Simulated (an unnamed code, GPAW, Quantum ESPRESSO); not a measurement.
# Simulated XPS, UPS and emission spectra of MnS, part 7 of 8

Wanted: projected DOS of MnS, weighted into photoemission and X-ray emission spectra, at several levels of theory.

unnamed code, Quantum ESPRESSO 7.5 and GPAW 26.7.0; DFT, PBE, plane-wave PAW, default files, scalar-relativistic (the session's first sound run).

So far. Step 2 (The base run): At the Fermi level the DOS is 0.94 states/eV a cell, and on the broadened curves Mn 3d holds 60 % of the total there.

## 9. Quantum ESPRESSO: bands

Level of this step: DFT, PBE, plane waves, ultrasoft GBRV pseudopotentials, scalar-relativistic (Quantum ESPRESSO).

The bands are solved at chosen points on the fixed potential.

Input file bands.in:

```
&control
  calculation = 'bands'
  prefix = 'pes'
  outdir = './tmp'
  pseudo_dir = './pp'
  verbosity = 'high'
/
&system
  ibrav = 0
  nat = 2
  ntyp = 2
  ecutwfc = 40.0
  ecutrho = 200.0
  occupations = 'smearing'
  nbnd = 20
  smearing = 'fd'
  degauss = 0.00367
  nspin = 2
  starting_magnetization(1) = 0.267
/
&electrons
  conv_thr = 2e-09
  mixing_beta = 0.3
  electron_maxstep = 120
  diago_full_acc = .true.
/
ATOMIC_SPECIES
Mn 54.9380 mn_pbe_v1.5.uspp.F.UPF
S 32.0600 s_pbe_v1.4.uspp.F.UPF
CELL_PARAMETERS angstrom
 1.829996014 1.056548691 2.970920278
 -1.829996014 1.056548691 2.970920278
 0.000000000 -2.113097382 2.970920278
ATOMIC_POSITIONS crystal
Mn 0.000000000 0.000000000 0.000000000
S 0.500000000 0.500000000 0.500000000
K_POINTS crystal
87
 0.00000000 0.00000000 0.00000000 1
 0.04166667 0.04166667 0.04166667 1
 0.08333333 0.08333333 0.08333333 1
 0.12500000 0.12500000 0.12500000 1
 0.16666667 0.16666667 0.16666667 1
 0.20833333 0.20833333 0.20833333 1
 ! [... 79 more points ...]
 0.04166667 0.00000000 0.04166667 1
 0.00000000 0.00000000 0.00000000 1
```

The run is started by

```bash
$ OMP_NUM_THREADS=1 mpirun -n 2 pw.x -nk 2 -in bands.in > bands.out
```

The program printed:

```text
[banner, memory and clock lines left out]
Program PWSCF v.7.5 starts

          URL

     Atomic positions and unit cell read from directory:
     ./tmp/pes.save/

     Message from routine setup:
     using ibrav=0 with symmetry is DISCOURAGED, use correct ibrav instead

     G-vector sticks info

     bravais-lattice index     =            0
     lattice parameter (alat)  =       6.8895  a.u.
     unit-cell volume          =     232.5833 (a.u.)^3
     number of atoms/cell      =            2
     number of atomic types    =            2
     number of electrons       =        21.00
     number of Kohn-Sham states=           20
     kinetic-energy cutoff     =      40.0000  Ry
     charge density cutoff     =     200.0000  Ry
     Exchange-correlation=  SLA  PW   PBX  PBC
                           (   1   4   3   4   0   0   0)

     celldm(1)=   6.889483  celldm(2)=   0.000000  celldm(3)=   0.000000
     celldm(4)=   0.000000  celldm(5)=   0.000000  celldm(6)=   0.000000

     crystal axes: (cart. coord. in units of alat)
               a(1) = (   0.501952   0.289802   0.814898 )
               a(2) = (  -0.501952   0.289802   0.814898 )
               a(3) = (   0.000000  -0.579604   0.814898 )

     reciprocal axes: (cart. coord. in units 2 pi/alat)
               b(1) = (  0.996111  0.575105  0.409049 )
               b(2) = ( -0.996111  0.575105  0.409049 )
               b(3) = (  0.000000 -1.150210  0.409049 )

     PseudoPot. # 1 for Mn read from file:
     ./pp/mn_pbe_v1.5.uspp.F.UPF
     Pseudo is Ultrasoft + core correction, Zval = 15.0
     Generated by new atomic code, or converted to UPF format
     Using radial grid of  859 points,  6 beta functions with:
                l(1) =   0
                l(2) =   0
                l(3) =   1
                l(4) =   1
                l(5) =   2
                l(6) =   2
     Q(r) pseudized with  8 coefficients,  rinner =    0.950   0.950   0.950
                                                       0.950   0.950

     PseudoPot. # 2 for S  read from file:
     ./pp/s_pbe_v1.4.uspp.F.UPF
     Pseudo is Ultrasoft + core correction, Zval =  6.0
     Generated by new atomic code, or converted to UPF format
     Using radial grid of  907 points,  6 beta functions with:
                l(1) =   0
                l(2) =   0
                l(3) =   1
                l(4) =   1
                l(5) =   2
                l(6) =   2
     Q(r) pseudized with  8 coefficients,  rinner =    1.300   1.300   1.300
                                                       1.300   1.300

     atomic species   valence    mass     pseudopotential
     Mn               15.00    54.93800     Mn( 1.00)
     S                 6.00    32.06000     S ( 1.00)

     Starting magnetic structure
     atomic species   magnetization
     Mn              0.267
     S               0.000

     12 Sym. Ops., with inversion, found

                                    s                        frac. trans.

      isym =  1     identity

 cryst.   s( 1) = (     1          0          0      )
                  (     0          1          0      )
                  (     0          0          1      )

 cart.    s( 1) = (  1.0000000  0.0000000 -0.0000000 )
                  (  0.0000000  1.0000000 -0.0000000 )
                  (  0.0000000 -0.0000000  1.0000000 )

      isym =  2     180 deg rotation - cart. axis [1,0,0]

 cryst.   s( 2) = (     0         -1          0      )
                  (    -1          0          0      )
                  (     0          0         -1      )

 cart.    s( 2) = (  1.0000000 -0.0000000  0.0000000 )
                  (  0.0000000 -1.0000000  0.0000000 )
                  (  0.0000000  0.0000000 -1.0000000 )

      isym =  3     120 deg rotation - cryst. axis [0,0,1]

 cryst.   s( 3) = (     0          1          0      )
                  (     0          0          1      )
                  (     1          0          0      )

 cart.    s( 3) = ( -0.5000000 -0.8660254 -0.0000000 )
                  (  0.8660254 -0.5000000 -0.0000000 )
                  (  0.0000000  0.0000000  1.0000000 )

      isym =  4     120 deg rotation - cryst. axis [0,0,-1]

 cryst.   s( 4) = (     0          0          1      )
                  (     1          0          0      )
                  (     0          1          0      )

 cart.    s( 4) = ( -0.5000000  0.8660254 -0.0000000 )
                  ( -0.8660254 -0.5000000 -0.0000000 )
                  ( -0.0000000  0.0000000  1.0000000 )

      isym =  5     180 deg rotation - cryst. axis [0,1,0]

 cryst.   s( 5) = (    -1          0          0      )
[...]
cart.    s( 5) = ( -0.5000000 -0.8660254  0.0000000 )
[...]
isym =  6     180 deg rotation - cryst. axis [1,1,0]

 cryst.   s( 6) = (     0          0         -1      )
[...]
cart.    s( 6) = ( -0.5000000  0.8660254  0.0000000 )
[...]
isym =  7     inversion

 cryst.   s( 7) = (    -1          0          0      )
[...]
cart.    s( 7) = ( -1.0000000 -0.0000000  0.0000000 )
[...]
isym =  8     inv. 180 deg rotation - cart. axis [1,0,0]

 cryst.   s( 8) = (     0          1          0      )
[...]
cart.    s( 8) = ( -1.0000000  0.0000000 -0.0000000 )
[...]
isym =  9     inv. 120 deg rotation - cryst. axis [0,0,1]

 cryst.   s( 9) = (     0         -1          0      )
[...]
cart.    s( 9) = (  0.5000000  0.8660254  0.0000000 )
[...]
isym = 10     inv. 120 deg rotation - cryst. axis [0,0,-1]

 cryst.   s(10) = (     0          0         -1      )
[...]
cart.    s(10) = (  0.5000000 -0.8660254  0.0000000 )
[...]
isym = 11     inv. 180 deg rotation - cryst. axis [0,1,0]

 cryst.   s(11) = (     1          0          0      )
                  (     0          0          1      )
                  (     0          1          0      )

 cart.    s(11) = (  0.5000000  0.8660254 -0.0000000 )
                  (  0.8660254 -0.5000000 -0.0000000 )
                  (  0.0000000  0.0000000  1.0000000 )

      isym = 12     inv. 180 deg rotation - cryst. axis [1,1,0]

 cryst.   s(12) = (     0          0          1      )
                  (     0          1          0      )
                  (     1          0          0      )

 cart.    s(12) = (  0.5000000 -0.8660254 -0.0000000 )
                  ( -0.8660254 -0.5000000 -0.0000000 )
                  ( -0.0000000  0.0000000  1.0000000 )

   Cartesian axes

     site n.     atom                  positions (alat units)
[...]
Computing kpt #:    83  of    87 on this pool

     Computing kpt #:    84  of    87 on this pool

     Computing kpt #:    85  of    87 on this pool

     Computing kpt #:    86  of    87 on this pool

     Computing kpt #:    87  of    87 on this pool

     ethr =  9.52E-12,  avg # of iterations = 36.6

     End of band structure calculation

 ------ SPIN UP ------------

          k = 0.0000 0.0000 0.0000 (   959 PWs)   bands (ev):

   -71.3020 -40.0375 -40.0374 -40.0374  -4.1106   7.2780   7.2780   7.2924
     7.3806   7.3806   8.7214   8.7214   8.7702  12.5323  19.1828  19.1828
    19.2630  21.3121  22.3354  22.3354

          k = 0.0000 0.0000 0.0511 (   962 PWs)   bands (ev):

   -71.3020 -40.0376 -40.0374 -40.0374  -4.0920   7.2552   7.2669   7.2669
     7.3302   7.3302   8.6709   8.8007   8.8007  12.6658  19.0582  19.1851
    19.1851  21.5253  21.8319  21.8319

          k = 0.0000 0.0000 0.1023 (   956 PWs)   bands (ev):

   -71.3020 -40.0381 -40.0375 -40.0375  -4.0368   7.1225   7.1225   7.1232
     7.3278   7.3278   8.4439   9.0002   9.0002  13.0109  18.6233  19.1702
    19.1702  21.2004  21.2004  21.9143

          k = 0.0000 0.0000 0.1534 (   968 PWs)   bands (ev):

   -71.3019 -40.0389 -40.0376 -40.0376  -3.9465   6.8517   6.9094   6.9094
     7.3657   7.3657   8.2284   9.2606   9.2606  13.4556  18.1663  19.0600
    19.0600  20.7433  20.7433  22.1190

          k = 0.0000-0.0000 0.2045 (   986 PWs)   bands (ev):

   -71.3019 -40.0398 -40.0378 -40.0378  -3.8239   6.4359   6.6853   6.6853
     7.4186   7.4186   8.1022   9.5458   9.5458  13.8879  17.8013  18.7569
    18.7569  20.5796  20.5796  22.1237

          k =-0.0000 0.0000 0.2557 (   983 PWs)   bands (ev):

   -71.3018 -40.0410 -40.0379 -40.0379  -3.6734   5.9334   6.4695   6.4695
     7.4821   7.4821   8.0537   9.8362   9.8362  14.1968  17.6240  18.2979
    18.2979  20.6795  20.6795  22.0666

          k = 0.0000 0.0000 0.3068 (   974 PWs)   bands (ev):

   -71.3017 -40.0422 -40.0381 -40.0381  -3.5010   5.4043   6.2716   6.2716
     7.5520   7.5520   8.0518  10.1196  10.1196  14.2978  17.7035  17.7913
    17.7913  20.9385  20.9385  22.0199

          k =-0.0000 0.0000 0.3579 (   980 PWs)   bands (ev):

   -71.3016 -40.0434 -40.0383 -40.0383  -3.3153   4.8897   6.0975   6.0975
     7.6236   7.6236   8.0761  10.3869  10.3869  14.2038  17.3009  17.3009
    18.0096  21.2936  21.2936  22.0220

          k =-0.0000-0.0000 0.4090 (   992 PWs)   bands (ev):

[...]
18.4276  21.7092  21.7092  22.1031

          k = 0.0000 0.0000 0.4602 (  1002 PWs)   bands (ev):

[...]
18.8405  22.1518  22.1518  22.2867

          k = 0.0000 0.0000 0.5113 (   984 PWs)   bands (ev):

[...]
19.1656  22.5681  22.5733  22.5733

          k = 0.0000-0.0000 0.5624 (   999 PWs)   bands (ev):

[...]
19.3633  22.8677  22.8965  22.8965

          k = 0.0000 0.0000 0.6136 (  1002 PWs)   bands (ev):

[...]
19.4283  23.0083  23.0219  23.0219

          k = 0.0413 0.0000 0.6136 (   994 PWs)   bands (ev):

[...]
19.4550  22.7090  23.0055  23.4141

          k = 0.0827 0.0000 0.6136 (   994 PWs)   bands (ev):

[...]
19.4930  22.5559  22.9509  23.8624

          k = 0.1240 0.0000 0.6136 (   996 PWs)   bands (ev):

[...]
19.4598  22.6060  22.8448  24.3352

          k = 0.1654 0.0000 0.6136 (  1000 PWs)   bands (ev):

[...]
k = 0.2067 0.0000 0.6136 (   990 PWs)   bands (ev):

[...]
k = 0.2480 0.0000 0.6136 (   988 PWs)   bands (ev):

[...]
k = 0.2894 0.0000 0.6136 (   996 PWs)   bands (ev):

[...]
k = 0.3307 0.0000 0.6136 (   990 PWs)   bands (ev):

[...]
k = 0.7481-0.1455 0.2045 (   992 PWs)   bands (ev):

[...]
k = 0.7272-0.1094 0.2045 (  1002 PWs)   bands (ev):

[...]
k = 0.7064-0.0733 0.2045 (   992 PWs)   bands (ev):

[...]
k = 0.6856-0.0372 0.2045 (   998 PWs)   bands (ev):

[...]
k = 0.6647-0.0011 0.2045 (   996 PWs)   bands (ev):

[...]
k = 0.0623-0.0000-0.0000 (   955 PWs)   bands (ev):

[...]
k = 0.1247-0.0000 0.0000 (   967 PWs)   bands (ev):

[...]
k = 0.1870-0.0000 0.0000 (   975 PWs)   bands (ev):

[...]
k = 0.3117 0.0000-0.0000 (   985 PWs)   bands (ev):

[...]
k = 0.3740-0.0000 0.0000 (   991 PWs)   bands (ev):

[...]
k = 0.4364 0.0000-0.0000 (   989 PWs)   bands (ev):

[...]
k = 0.4987-0.0000-0.0000 (   997 PWs)   bands (ev):

[...]
k = 0.5610-0.0000 0.0000 (   999 PWs)   bands (ev):

[...]
k = 0.6234-0.0000 0.0000 (   993 PWs)   bands (ev):

[...]
k = 0.6857-0.0000-0.0000 (   987 PWs)   bands (ev):

[...]
k = 0.7481-0.0000 0.0000 (   995 PWs)   bands (ev):

[...]
k = 0.6221-0.0727 0.4090 (   995 PWs)   bands (ev):

[...]
k = 0.6117-0.0906 0.4090 (   997 PWs)   bands (ev):

[...]
k = 0.6014-0.1085 0.4090 (   991 PWs)   bands (ev):

[...]
k = 0.2490-0.1438 0.2045 (   994 PWs)   bands (ev):

[...]
k = 0.2075-0.1198 0.1704 (   984 PWs)   bands (ev):

[...]
k = 0.1660-0.0959 0.1363 (   978 PWs)   bands (ev):

[...]
k = 0.1245-0.0719 0.1023 (   980 PWs)   bands (ev):

[...]
k = 0.0830-0.0479 0.0682 (   964 PWs)   bands (ev):

[...]
k = 0.0415-0.0240 0.0341 (   959 PWs)   bands (ev):

[...]
------ SPIN DOWN ----------

[...]
k = 0.0000 0.0000 0.1534 (   968 PWs)   bands (ev):

[...]
k = 0.0000-0.0000 0.2045 (   986 PWs)   bands (ev):

[...]
k =-0.0000 0.0000 0.2557 (   983 PWs)   bands (ev):

[...]
k = 0.0000 0.0000 0.3068 (   974 PWs)   bands (ev):

[...]
k =-0.0000 0.0000 0.3579 (   980 PWs)   bands (ev):

[...]
18.9330  22.0496  22.0496  23.2744

          k =-0.0000-0.0000 0.4090 (   992 PWs)   bands (ev):

[...]
19.4378  22.3470  22.3470  23.3244

          k = 0.0000 0.0000 0.4602 (  1002 PWs)   bands (ev):

[...]
19.9780  22.6727  22.6727  23.4240

          k = 0.0000 0.0000 0.5113 (   984 PWs)   bands (ev):

[...]
20.4479  22.9823  22.9823  23.5883

          k = 0.0000-0.0000 0.5624 (   999 PWs)   bands (ev):

[...]
11.9405  11.9405  12.1117  13.9050  13.9050  14.0409  16.9003  16.9003
    20.7623  23.2146  23.2146  23.7833

          k = 0.0000 0.0000 0.6136 (  1002 PWs)   bands (ev):

   -66.5604 -35.4146 -35.4029 -35.4029  -2.4700   4.1185   7.1634   7.1634
    11.9627  11.9627  12.1613  13.9572  13.9617  13.9617  16.8174  16.8174
    20.8715  23.3027  23.3027  23.8816

          k = 0.0413 0.0000 0.6136 (   994 PWs)   bands (ev):

   -66.5604 -35.4145 -35.4030 -35.4029  -2.4661   4.1346   7.1360   7.1627
    11.9474  11.9624  12.1543  13.7312  13.9232  14.2128  16.7986  16.8849
    20.8191  23.2919  23.2960  24.0445

          k = 0.0827 0.0000 0.6136 (   994 PWs)   bands (ev):

   -66.5604 -35.4144 -35.4033 -35.4030  -2.4546   4.1827   7.0564   7.1598
    11.9066  11.9595  12.1355  13.5188  13.8115  14.4986  16.7492  17.0802
    20.6608  23.2555  23.3852  24.4111

          k = 0.1240 0.0000 0.6136 (   996 PWs)   bands (ev):

   -66.5603 -35.4141 -35.4038 -35.4032  -2.4362   4.2622   6.9327   7.1524
[... further rows ...]
```

Electronic bands along the path, in eV, zero at the Fermi level; # counts the bands kept:

```tsv
point	up #6	up #7	up #8	up #9	down #4	down #5	down #6	down #7
Γ	-2.00	-2.00	-1.95	1.81	0.20	0.20	0.23	0.28
halfway	-2.67	-0.60	-0.60	3.58	0.67	0.67	0.71	1.88
T	-2.49	0.42	0.42	2.71	1.24	1.24	1.44	3.24
halfway	-2.57	-1.27	-0.70	4.38	0.99	1.06	1.39	2.05
H2	-2.70	-2.43	-2.09	4.16	0.94	0.94	1.17	1.48
jump to H0	-2.70	-2.43	-2.09	4.16	0.94	0.94	1.17	1.48
halfway	-2.58	-1.28	-0.71	4.42	0.98	1.04	1.40	2.04
L	-2.50	0.42	0.42	2.77	1.23	1.24	1.43	3.23
halfway	-2.67	-0.60	-0.58	3.60	0.67	0.68	0.71	1.87
Γ	-2.00	-2.00	-1.95	1.81	0.20	0.20	0.23	0.28
halfway	-2.33	-1.94	0.18	4.58	0.68	0.82	1.08	1.28
S0	-2.56	-2.23	-1.44	2.50	0.16	1.35	1.48	1.50
jump to S2	-2.56	-2.23	-1.44	2.50	0.16	1.35	1.48	1.50
halfway	-2.69	-2.42	-2.21	1.42	-0.54	0.98	1.46	1.50
F	-2.74	-2.74	-2.24	0.82	-0.96	0.73	1.49	1.49
halfway	-2.04	-2.02	-1.59	3.71	-0.41	0.50	1.34	1.35
Γ	-2.00	-2.00	-1.95	1.81	0.20	0.20	0.23	0.28
```

Of the bands kept, 3 cross the Fermi level on this path, both spins counted.

[end of part 7 of 8]

[Logs are printed without paths, hosts, clocks, repeated set-up lines and the standing remarks that a program may print on its own settings, such as how far it seeks lower states.]

[Hosts, paths, dates, database ids (printed as entryN), source tags and the programs' standing remarks are cut or masked in the printed files.]

[Maps of the electrostatic potential energy from the unnamed code leave out the sawtooth potential of an applied field or a dipole correction, so their vacuum need not be flat; work functions include it.]

[Peak lists hold at most the 14 tallest peaks of each spectrum; further lines can be left out.]
